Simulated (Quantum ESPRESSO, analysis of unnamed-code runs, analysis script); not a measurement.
**Be_In in InP (F-43m): levels and formation energies (Quantum ESPRESSO)**

The cell holds 54 atoms: 26 In, 27 P and 1 Be. Its edges and angles: a = 12.427 Å, b = 12.427 Å, c = 12.427 Å, α = 60.0°, β = 60.0°, γ = 60.0°. It derives from InP (space group F-43m). Nearest the centre at fractional (0.333, 0.667, 0.667): Be35 at 0.04 Å, P36 at 2.21 Å, P18 at 2.26 Å, P30 at 2.27 Å, P34 at 2.27 Å, In23 at 4.05 Å, In33 at 4.05 Å, In17 at 4.05 Å.

- method: Quantum ESPRESSO plane-wave DFT, PBEsol, GBRV 1.5 PBEsol potentials; relaxation of all atoms of a defect supercell (and 4 further levels or steps)
- program: Quantum ESPRESSO 7.5 and analysis script
- settings of one run: k points one point (1/4, 1/4, 1/4), cutoff 544.228 eV, 243 bands, valence P: 5.0, In: 13.0, Be: 4.0 e, potential kinds P: us, In: us, Be: us, pp set GBRV 1.5 PBEsol, ecut scale 0.9, cell from relaxed with Quantum ESPRESSO at this level in an earlier run
- cost: 4 runs, 62 min in all on 4 MPI ranks of Arm Neoverse V2, shared host (the runs of this entry)
- notes: The program’s warnings: SCF correction compared to forces is large and the system is metallic, specify occupations. Of the steps between neighbouring charges, (0/−1) (-0.18 eV) lies outside the gap. Where such a step puts a carrier into a host band, it costs more at these k-points than at the band edge (no band-filling term is applied), and its value means little; where the carrier stays bound, the too small gap or a large relaxation puts the step outside. Keep in mind: PBEsol makes the gap too small and tends to spread out bound carriers; spin–orbit coupling, which can matter with heavy atoms, is left out; force components of up to 0.14 eV/Å remain in a run at the final settings.
- gap of the host: 0.60 eV
- formation energy at charge minus 1, Fermi level at the valence top, the exchanged atoms from their elements: 0.68 eV

With Quantum ESPRESSO, Be_In has no stable level inside the gap between charges −1 and 0 (the lowest state changes at (0/−1) -0.18 eV), in a gap of 0.60 eV. The largest correction, 0.222 eV at charge −1, is 0.090 eV from the point charge and 0.132 eV from the shift.

[Hosts, paths, dates, database ids (printed as entryN), source tags and the programs' standing remarks are cut or masked in the printed files.]
